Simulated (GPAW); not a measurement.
Consider IrO2 (P4_2/mnm).

```
Ir O
1.0
     4.50510    0.00000    0.00000
     0.00000    4.50510    0.00000
     0.00000    0.00000    3.15860
Ir O
2 4
Direct
  0.50000 0.50000 0.50000
  0.00000 0.00000 0.00000
  0.80770 0.19230 0.50000
  0.69230 0.69230 0.00000
  0.19230 0.80770 0.50000
  0.30770 0.30770 0.00000
```

Absorber: atom 3, with 1 Ir at 1.96 Å and 2 Ir at 2.00 Å (distorted trigonal planar, site symmetry m2m). Method: GPAW, PBE, excited-electron core hole (neutral cell), 12-atom cell with 5.5 Å between holes, 7×7×7 k points, dipole transitions, Gaussian full width 0.9 eV up to 4 eV, rising linearly to 3.5 eV at 25 eV, without spin-orbit coupling.

Q: What does the O K edge look like?

Main maxima up to 24 eV above the zero (height): 2.8 eV (2.84), 8.9 eV (1.83) and 12.8 eV (1.22). A K edge sees empty p states; the first features are O p mixed into the empty d states of the Ir neighbours, and the broad ones above probably into the cations' higher empty bands. The total-energy difference is 538.74 eV. One term is added: -8.91 eV, since the hole is spin-paired here and a spin-polarised one costs that much less in the free atom (computed apart). The photon energy is then 529.83 eV. The functional leaves an error of a few eV in such absolute values.

The O K spectrum (energy from the lowest empty level; intensity scaled to a mean of 1 over the first 20 eV; polarised curves are means over the symmetry-equivalent atoms):

| E (eV) | isotropic | ε ⊥ c | ε ∥ c |
| --- | --- | --- | --- |
| -2.00 | 0.00 | 0.00 | 0.00 |
| -1.25 | 0.00 | 0.00 | 0.00 |
| -0.50 | 0.04 | 0.06 | 0.01 |
| 0.25 | 0.27 | 0.33 | 0.15 |
| 1.00 | 0.82 | 0.54 | 1.38 |
| 1.75 | 1.81 | 1.19 | 3.03 |
| 2.50 | 2.62 | 1.86 | 4.14 |
| 3.25 | 2.33 | 2.03 | 2.92 |
| 4.00 | 0.90 | 1.02 | 0.65 |
| 4.75 | 0.31 | 0.37 | 0.21 |
| 5.50 | 0.20 | 0.22 | 0.17 |
| 6.25 | 0.32 | 0.30 | 0.36 |
| 7.00 | 0.63 | 0.60 | 0.69 |
| 7.75 | 1.18 | 1.10 | 1.34 |
| 8.50 | 1.73 | 1.52 | 2.15 |
| 9.25 | 1.78 | 1.49 | 2.35 |
| 10.00 | 1.53 | 1.27 | 2.07 |
| 10.75 | 1.31 | 1.15 | 1.64 |
| 11.50 | 1.15 | 1.17 | 1.13 |
| 12.25 | 1.18 | 1.40 | 0.73 |
| 13.00 | 1.22 | 1.57 | 0.51 |
| 13.75 | 1.09 | 1.42 | 0.42 |
| 14.50 | 0.86 | 1.10 | 0.39 |
| 15.25 | 0.66 | 0.80 | 0.40 |
| 16.00 | 0.54 | 0.58 | 0.45 |
| 16.75 | 0.47 | 0.44 | 0.53 |
| 17.50 | 0.44 | 0.35 | 0.60 |
| 18.25 | 0.42 | 0.32 | 0.61 |
| 19.00 | 0.43 | 0.38 | 0.55 |
| 19.75 | 0.49 | 0.50 | 0.48 |
| 20.50 | 0.58 | 0.65 | 0.42 |
| 21.25 | 0.65 | 0.78 | 0.40 |
| 22.00 | 0.69 | 0.82 | 0.42 |
| 22.75 | 0.68 | 0.79 | 0.46 |
| 23.50 | 0.66 | 0.72 | 0.53 |
| 24.25 | 0.66 | 0.68 | 0.61 |
| 25.00 | 0.69 | 0.68 | 0.69 |
| 25.75 | 0.72 | 0.71 | 0.74 |
| 26.50 | 0.73 | 0.70 | 0.78 |
| 27.25 | 0.72 | 0.67 | 0.82 |
| 28.00 | 0.71 | 0.63 | 0.88 |
| 28.75 | 0.72 | 0.61 | 0.95 |
| 29.50 | 0.75 | 0.61 | 1.03 |
| 30.25 | 0.80 | 0.64 | 1.12 |
| 31.00 | 0.86 | 0.68 | 1.22 |
| 31.75 | 0.93 | 0.75 | 1.30 |

The unit cell's mesh shows no gap over 0.35 eV. That is right for a metallic compound; for a small-gap or correlated insulator it would be the fault of the functional or of the assumed magnetic order, and the hole would be screened too well. The holes are only 5.5 Å apart, so the shape is probably not converged with cell size; no larger cell was run here. The structure is a published determination, not relaxed.

What the underlying runs cost (GPAW, PBE, IrO2, cutoff 500 eV), all on 4 MPI ranks of Arm Neoverse V1, shared host:

| run | atoms | k-mesh | spectrum's k-mesh | empty bands | core hole | wall time |
| --- | --- | --- | --- | --- | --- | --- |
| SCF | 6 | 6×6×8 | – | – | – | 22 s |
| core-level spectrum | 12 | 5×5×5 | 7×7×7 | 99 | XCH | 6 min |

[Banner, clock and machine lines of the logs are left out without a mark of their own.]

[Logs are printed without paths, hosts, clocks, repeated set-up lines and the standing remarks that a program may print on its own settings, such as how far it seeks lower states.]

[Hosts, paths, dates, database ids (printed as entryN), source tags and the programs' standing remarks are cut or masked in the printed files.]

[Lists of maxima count a maximum above −3 eV only where it reaches 4 % of the highest in the window and stands out from its surroundings by 2 % of it (1.5 % where it reaches 55 %); shoulders and weaker maxima are passed over, and of the rest the first, up to two pre-edge ones and the few strongest are named.]
